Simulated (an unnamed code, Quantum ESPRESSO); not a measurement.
# BN (R3m): modes at Γ and the response to a field, part 3 of 3

Aim: the zone-centre modes of BN (R3m).

Quantum ESPRESSO 7.5; DFT LDA, scalar-relativistic, plane waves, JTH PAW pseudopotentials.

So far, highest mode moved by the LO-TO term (cm⁻¹): step 9 (the LO-TO splitting (1 0 0)) 1617; step 10 (q direction 0×0×1) 818. The relaxed cell has a = 2.488, c = 9.652 Å (conventional setting).

## (11) The LO-TO splitting (1 1 1)

Contents of dynmat.in:

```
&input
   fildyn = 'g.dyn'
   asr = 'simple'
   q(1) = 1.0
   q(2) = 1.0
   q(3) = 1.0
/
```

Started as:

```console
$ dynmat.x -in dynmat.in > dynmat.out
```

What it wrote:

```text
[banner, memory and clock lines left out]
Program DYNMAT v.7.5

     Reading Dynamical Matrix from file g.dyn
     ...Force constants read
     ...epsilon and Z* read

     Polarizability (A^3 units)
     multiply by 0.479512 for Clausius-Mossotti correction
         5.441954   -0.000000    0.000000
         0.000000    5.441954    0.000000
         0.000000    0.000000    2.520993

     IR activities are in (D/A)^2/amu units

# mode   [cm-1]    [THz]      IR
    1     -0.00   -0.0000    0.0000
    2      0.00    0.0000    0.0000
    3      0.00    0.0000    0.0000
    4    767.80   23.0179    2.2623
    5   1389.14   41.6455   27.4913
    6   1571.09   47.1001   27.4104
```

Numbers from this step:

```
highest mode moved by the LO-TO term : 1571 cm⁻¹
```

Zone-centre frequencies as printed; negative means imaginary. Modes:

| mode | frequency (cm⁻¹) |
| --- | --- |
| 1 | 0 |
| 2 | 0 |
| 3 | 0 |
| 4 | 767.8 |
| 5 | 1389 |
| 6 | 1571 |

The field moves 2 modes; the highest of them now lies at 1571 cm⁻¹, where the highest that moved away lay at 1389.

## (12) A second program

The same cell goes through another code, with its own cutoff. The potentials differ. Its k mesh is centred on Γ.

This step: DFT LDA, scalar-relativistic, plane waves, PseudoDojo norm-conserving pseudopotentials (unnamed code).

Contents of input.yaml:

```yaml
crystal:
  lattice:
    - [1.243849516, 0.7181368531, 3.217310713]
    - [-1.243849516, 0.7181368531, 3.217310713]
    - [0.0, -1.4362737057, 3.2173107131]
  atoms:
    - { symbol: B, position: [0.0002560226, 0.0002560226, 0.0002560226] }
    - { symbol: "N", position: [0.6673109774, 0.6673109774, 0.6673109774] }
kpoints:
  mp_grid: { grid: [9, 9, 9] }
hamiltonian:
  xc: lda
  pseudopotentials: { kind: nc, accuracy: standard }
scf:
  occupations: { method: fixed }
output:
  eigenvalues: true
phonons:
  method: dfpt
  dielectric: true
  rigid_motions: translations
```

Started as:

```console
$ dft run input.yaml --threads 4 --pin off --max-ram 8192MiB --backend cpu --events-out ev --progress --plain --runs-dir out
```

What it wrote:

```text
Engine: dft, aarch64-unknown-linux-gnu
Pseudopotentials: kind: nc
Pseudopotential: B, nc, valence charge 3, recommended cutoff 1034.032677 eV (normal), B.nc.paw (PseudoDojo's, or run here from an input of PseudoDojo's; its table is named by hamiltonian.pseudopotentials.accuracy)
Pseudopotential: N, nc, valence charge 5, recommended cutoff 1142.878222 eV (normal), N.nc.paw (PseudoDojo's, or run here from an input of PseudoDojo's; its table is named by hamiltonian.pseudopotentials.accuracy)
Functional definition: SPW92
  exchange = slater_x
  correlation = pw_c
Crystal: 2 atoms, lattice volume = 17.243 Å³
Basis set: ecut = 1142.878222 eV, 1505 PW (Γ), exchange–correlation on 80×80×80 points (8 copies of the dense FFT grid, shifted against one another)
Bands: 8, of which v1, the nominal top of the filled ones, is band 4 counted from 1 (3 counted from 0)
Symmetry: 6 space group operations
k-points: 205 of 729 (irreducible under 2 space group operations, time reversal used)
Non-local potential: B, projectors of the file, l = 0: 2, l = 1: 2
Non-local potential: N, projectors of the file, l = 0: 2, l = 1: 2
Initial density: superposition of atomic densities (chi_scale 0.1, normalization cell, long waves kept (reshape's long-wave potential 0.01 eV rms))
Initial wavefunctions: pseudopotential atomic-orbital guess
Functional: x = slater, c = lda
SCF iter   1: F=—  HF=-366.760180 eV  |F-HF|=—  |Δ(HF+E_count)|=         —  Δρ=1.58e-1  dr2=4.11e0  ethr=3.10e-3  ⟨swp⟩=6.1  Hψ=11958  notcnv=0  defer=399
preconditioner: auto → none  [insulator: Δε(μ)=5.726 eV  Ē_g=20.006 eV  n_scr=2 (ndim 8)  ℏωp=25.3 eV  f_vac=0.000  ε∞_Penn≈2.6]
SCF iter   2: F=—  HF=-365.374175 eV  |F-HF|=—  |Δ(HF+E_count)|=    1.39e0  Δρ=7.00e-2  dr2=4.66e-1  ethr=3.10e-3  ⟨swp⟩=3.0  Hψ=5184  notcnv=0  defer=405
SCF iter   3: F=—  HF=-365.231564 eV  |F-HF|=—  |Δ(HF+E_count)|=   1.43e-1  Δρ=2.23e-2  dr2=5.14e-2  ethr=3.10e-3  ⟨swp⟩=3.1  Hψ=3563  notcnv=0  defer=402
SCF iter   4: F=—  HF=-365.216614 eV  |F-HF|=—  |Δ(HF+E_count)|=   1.50e-2  Δρ=8.18e-3  dr2=6.38e-3  ethr=6.42e-4  ⟨swp⟩=1.8  Hψ=2679  notcnv=0  defer=405
SCF iter   5: F=—  HF=-365.214826 eV  |F-HF|=—  |Δ(HF+E_count)|=   1.79e-3  Δρ=1.15e-3  dr2=1.38e-4  ethr=7.98e-5  ⟨swp⟩=3.4  Hψ=2980  notcnv=0  defer=405
SCF iter   6: F=—  HF=-365.214791 eV  |F-HF|=—  |Δ(HF+E_count)|=   3.47e-5  Δρ=1.26e-4  dr2=1.66e-6  ethr=1.72e-6  ⟨swp⟩=2.2  Hψ=2389  notcnv=0  defer=405
SCF iter   7: F=—  HF=-365.214791 eV  |F-HF|=—  |Δ(HF+E_count)|=   2.35e-7  Δρ=7.10e-6  dr2=2.97e-9  ethr=2.08e-8  ⟨swp⟩=2.5  Hψ=2471  notcnv=0  defer=192
SCF iter   8: F=—  HF=-365.214792 eV  |F-HF|=—  |Δ(HF+E_count)|=   2.97e-7  Δρ=9.58e-7  dr2=5.24e-11  ethr=1.25e-12  ⟨swp⟩=9.8  Hψ=11693  notcnv=0
SCF iter   9: F=-365.214792 eV  HF=-365.214792 eV  |F-HF|=3.64e-12  |Δ(HF+E_count)|=  1.32e-11  Δρ=2.01e-7  dr2=5.26e-12  ethr=1.00e-12  ⟨swp⟩=5.0  Hψ=7715  notcnv=0
SCF 1 converged in 9 iterations: F = -365.214792 eV  dr2 = 5.26e-12
NSCF: frozen V_eff on 10 k-points
DFPT response loops at Γ: preconditioner auto → none (the input reference at scf.mixing.eps_inf says where Resta's filter doesn't serve); β = 0.50; Broyden in place of MSR1
── the response to a field inside a basis, on 10×10×10 k-points: an SCF that follows is theirs, and a resumed run solves both again ──
Bands: 5, of which v1, the nominal top of the filled ones, is band 4 counted from 1 (3 counted from 0)
k-points: 110 of 1000 (time reversal used)
Initial density: handed on by an earlier stage of this run
Initial wavefunctions: pseudopotential atomic-orbital guess (no wavefunctions were taken with the density)
Eigensolver: Dense (110 Hₖ)
SCF iter   1: F=—  HF=-365.214256 eV  |F-HF|=—  |Δ(HF+E_count)|=         —  Δρ=6.09e-5  dr2=7.76e-8  ethr=1.00e-1
preconditioner: auto → none  [insulator: Δε(μ)=4.045 eV  Ē_g=13.649 eV  n_scr=2 (ndim 8)  ℏωp=25.3 eV  f_vac=0.000  ε∞_Penn≈4.4]
SCF iter   2: F=-365.214256 eV  HF=-365.214256 eV  |F-HF|=3.36e-8  |Δ(HF+E_count)|=   9.82e-8  Δρ=3.08e-5  dr2=1.86e-8  ethr=9.70e-10
SCF 1 converged in 2 iterations: F = -365.214256 eV  dr2 = 1.86e-8
DFPT response loops at Γ: mixed as the last ones told, above
SCF converged after 9 iterations
Free energy (F): -365.214792 eV
Harris-Foulkes:  -365.214792 eV  (|F-HF|=3.64e-12)
Internal energy: -365.214792 eV  (E = F + TS)
E sigma→0 (E₀):  -365.214792 eV
Fermi energy:    4.857132 eV
--- Per-component energies (eV) ---
  E_band       = -17.709426
  E_kinetic    = 257.008393
  E_local      = -318.680372  (includes V_loc(G=0)·N_el)
  E_nonlocal   = -32.052506
  E_hartree    = 104.874340
  E_xc         = -117.490674
  E_vxc        = -133.733627  (∫ρ·V_xc dr)
  E_ewald      = -258.873971
  E_smearing   = -0.000000  (= −TS)
  E_closure    = 0.000000  (closes the sum)
  Σ components = -365.214792   (vs F -365.214792, Δ=0.00e0)
--- Band table (eV; the first three rows and the last of 205) ---
  k-point 0: bands = ["-12.8361", "0.8602", "3.6084", "3.6084", "10.0933", "16.7144", "16.7144", "18.1069"]
  k-point 1: bands = ["-12.5856", "1.1140", "2.6454", "3.1610", "10.5855", "16.5982", "17.2937", "17.7586"]
  k-point 2: bands = ["-11.8591", "0.4325", "1.8705", "2.2095", "11.7900", "15.2238", "16.5434", "20.4221"]
  k-point 204: bands = ["-12.2105", "-1.3088", "2.6357", "3.1289", "15.0699", "16.3811", "17.6592", "18.5434"]
--- Phonons (Γ-DFPT): 4 representative perturbations + reference, on 205 of 729 k-points (Σ response iterations 12) ---
  k mesh reduced under 2 symmetry operations, with k and −k counted as one. Each operation leaves every solved perturbation unchanged. A smaller set is not considered because the run solves the response to a homogeneous field
  ASR residual: 1.609e-4 → 0.000e0 eV/Å²; symmetrization residual: 4.779e-7 eV/Å²
  ASR residual per site (eV/Å²): 2.27e-5 1.61e-4
  Γ frequencies (cm⁻¹): 0.00 0.00 0.00 762.41 1390.34 1390.34
  ε∞ (high-frequency dielectric tensor):
        4.907112     0.000000     0.000000
        0.000000     4.907112    -0.000000
        0.000000    -0.000000     2.822484
  ε⁰ (static dielectric tensor: ions relaxed, cell fixed):
        6.647823    -0.000000    -0.000000
       -0.000000     6.647823    -0.000000
       -0.000000    -0.000000     3.301261
  ε⁰ − ε∞ (ionic part):
        1.740711    -0.000000    -0.000000
       -0.000000     1.740711    -0.000000
       -0.000000    -0.000000     0.478777
  softest optical mode at Γ: 762.41 cm⁻¹; the repairs (sum rule, projections) moved no ω² at Γ by more than (1.79 cm⁻¹)²
  Born effective charges Z* (e; rows j = field, columns β = displacement):
    site 0:
         2.68222   -0.00000    0.00000
         0.00000    2.68222   -0.00000
        -0.00000   -0.00000    0.77137
    site 1:
        -2.68222    0.00000    0.00000
         0.00000   -2.68222    0.00000
         0.00000    0.00000   -0.77137
  Z* charge neutrality: 2.290e-4 e pre-enforcement
  solved inside a basis spanned on kpoints, on 10×10×10 k-points, its susceptibility summed on 14×14×14: ε∞ is read to err by 1.3e-2, Z* by 9.4e-3 e (field_mesh: kpoints solves on kpoints); Z* is corrected for what the basis lacks
  optical modes at Γ without the LO–TO term, one row a degenerate level:
      ω (cm⁻¹)  modes    IR ((D/Å)²/amu)
        762.41      1             2.2499
       1390.34      2            54.4076
  optical modes at Γ + LO–TO along q̂ = [1.0000, 0.0000, 0.0000]:
      ω (cm⁻¹)  modes    IR ((D/Å)²/amu)
        762.41      1             2.2499
       1390.34      1            27.2038
       1618.26      1            27.2038
  optical modes at Γ + LO–TO along q̂ = [0.0000, 1.0000, 0.0000]:
      ω (cm⁻¹)  modes    IR ((D/Å)²/amu)
        762.41      1             2.2499
       1390.34      1            27.2038
       1618.26      1            27.2038
  optical modes at Γ + LO–TO along q̂ = [0.0000, 0.0000, 1.0000]:
      ω (cm⁻¹)  modes    IR ((D/Å)²/amu)
        824.54      1             2.2499
       1390.34      2            54.4076
```

It took 20 s on 4 threads; peak memory 0.6 GiB; 76 s of CPU time.

Read from the output:

| Property | Result |
| --- | --- |
| gap on the k-mesh | 4.193 eV |
| sum-rule residual before enforcement | 1.61e-4 eV/Å² |
| miss of the charge sum rule | 2.29e-4 e |
| estimated error of the dielectric tensor | 0.01258 |
| estimated error of the Born charges | 0.009437 e |
| highest optical zone-centre mode (no LO-TO term) | 1390 cm⁻¹ |
| lowest optical zone-centre mode | 762.4 cm⁻¹ |
| mean high-frequency dielectric constant | 4.212 |
| largest Born charge in size (third of the trace) | 2.045 e |
| mean static dielectric constant | 5.532 |
| highest mode moved by the LO-TO term | 1618 cm⁻¹ |

Transverse modes. Lines of the infrared spectrum (strongest = 100):

| position (cm⁻¹) | label | IR intensity ((D/Å)²/amu), degenerate modes summed, relative |
| --- | --- | --- |
| 762 | A1 | 4.1 |
| 1390 | E | 100 |

## (13) Side by side: QE JTH and the unnamed code, PseudoDojo

Worked out from the results:

| Property | Result |
| --- | --- |
| root-mean-square difference | 2.79 cm⁻¹ |
| largest difference | 4.52 cm⁻¹ |

Frequencies side by side, by row:

| q (reciprocal lattice) | mode | QE JTH (cm⁻¹) | unnamed code, PseudoDojo (cm⁻¹) |
| --- | --- | --- | --- |
| 0 0 0 | 1 | 0 | 0 |
| 0 0 0 | 2 | 0 | 0 |
| 0 0 0 | 3 | 0 | 0 |
| 0 0 0 | 4 | 757.9 | 762.4 |
| 0 0 0 | 5 | 1389 | 1390 |
| 0 0 0 | 6 | 1389 | 1390 |

The two runs side by side. Further quantities:

| quantity | QE JTH | unnamed code, PseudoDojo |
| --- | --- | --- |
| mean ε∞ | 4.256 | 4.212 |
| largest Born charge in size (e; the first before, the second after the charge sum rule) | 2.052 | 2.045 |

At the zone centre the largest difference (acoustic modes at Γ apart) is 0.3 % of the highest mode.

## (14) What came out

```json
{
 "space group after relaxation": "R3m",
 "volume per atom": "8.62 Å³",
 "gap on the k-mesh": "4.16 eV",
 "highest optical zone-centre mode (no LO-TO term)": "1389 cm⁻¹",
 "lowest optical zone-centre mode": "757.9 cm⁻¹",
 "highest mode moved by the LO-TO term": "1617 cm⁻¹",
 "mean high-frequency dielectric constant": "4.26",
 "largest Born charge in size (third of the trace)": "2.05 e",
 "mean static dielectric constant": "5.59",
 "imaginary optical modes at the zone centre (no q mesh in this session)": "none",
 "largest difference from the unnamed code, PseudoDojo": "4.52 cm⁻¹"
}
```

In words: At the LDA level the optical modes of BN (R3m) at the zone centre (no LO-TO term) run from 758 to 1389 cm⁻¹. Along the directions run, the highest mode that the macroscopic field moves lies at 1617 cm⁻¹. Lattice motion raises the mean dielectric constant from 4.256 to 5.588. QE JTH and the unnamed code, PseudoDojo differ by 2.8 cm⁻¹ in the root mean square and by 4.5 cm⁻¹ at most, 0.3 % of the highest mode compared (acoustic modes at Γ left out); the two use different potentials, and the cell was not relaxed for the second set. These are harmonic frequencies at zero temperature: anharmonic shifts and linewidths and thermal expansion are left out. The structure comes from a database and need not be the phase that is stable at ambient conditions.

Computed beside measured:

| quantity | measured | LDA JTH, Quantum ESPRESSO | LDA PseudoDojo norm-conserving |
| --- | --- | --- | --- |
| Raman mode, A1 mode, weak, inactive in … (cm⁻¹) | 790 | 758 (-4.1 %) | 762 (-3.5 %) |
| Raman mode, dominant high-frequency … (cm⁻¹) | 1366 | - | 1390 (+1.8 %) |

Measured values from arxiv:2305.17554 (2023).

How well it matches: The Raman mode is off by -4.1 % at LDA JTH, Quantum ESPRESSO: fair agreement. The Raman mode is off by +1.8 %: good agreement. The grades are ours: good and fair within 3 and 7 % for the Raman mode. Zero-point motion and thermal expansion are not in the computed Raman mode.

[Host names and launcher messages were left out of these logs when they were recorded.]

[Logs are printed without paths, hosts, clocks, repeated set-up lines and the standing remarks that a program may print on its own settings, such as how far it seeks lower states.]

[Hosts, paths, dates, database ids (printed as entryN), source tags and the programs' standing remarks are cut or masked in the printed files.]
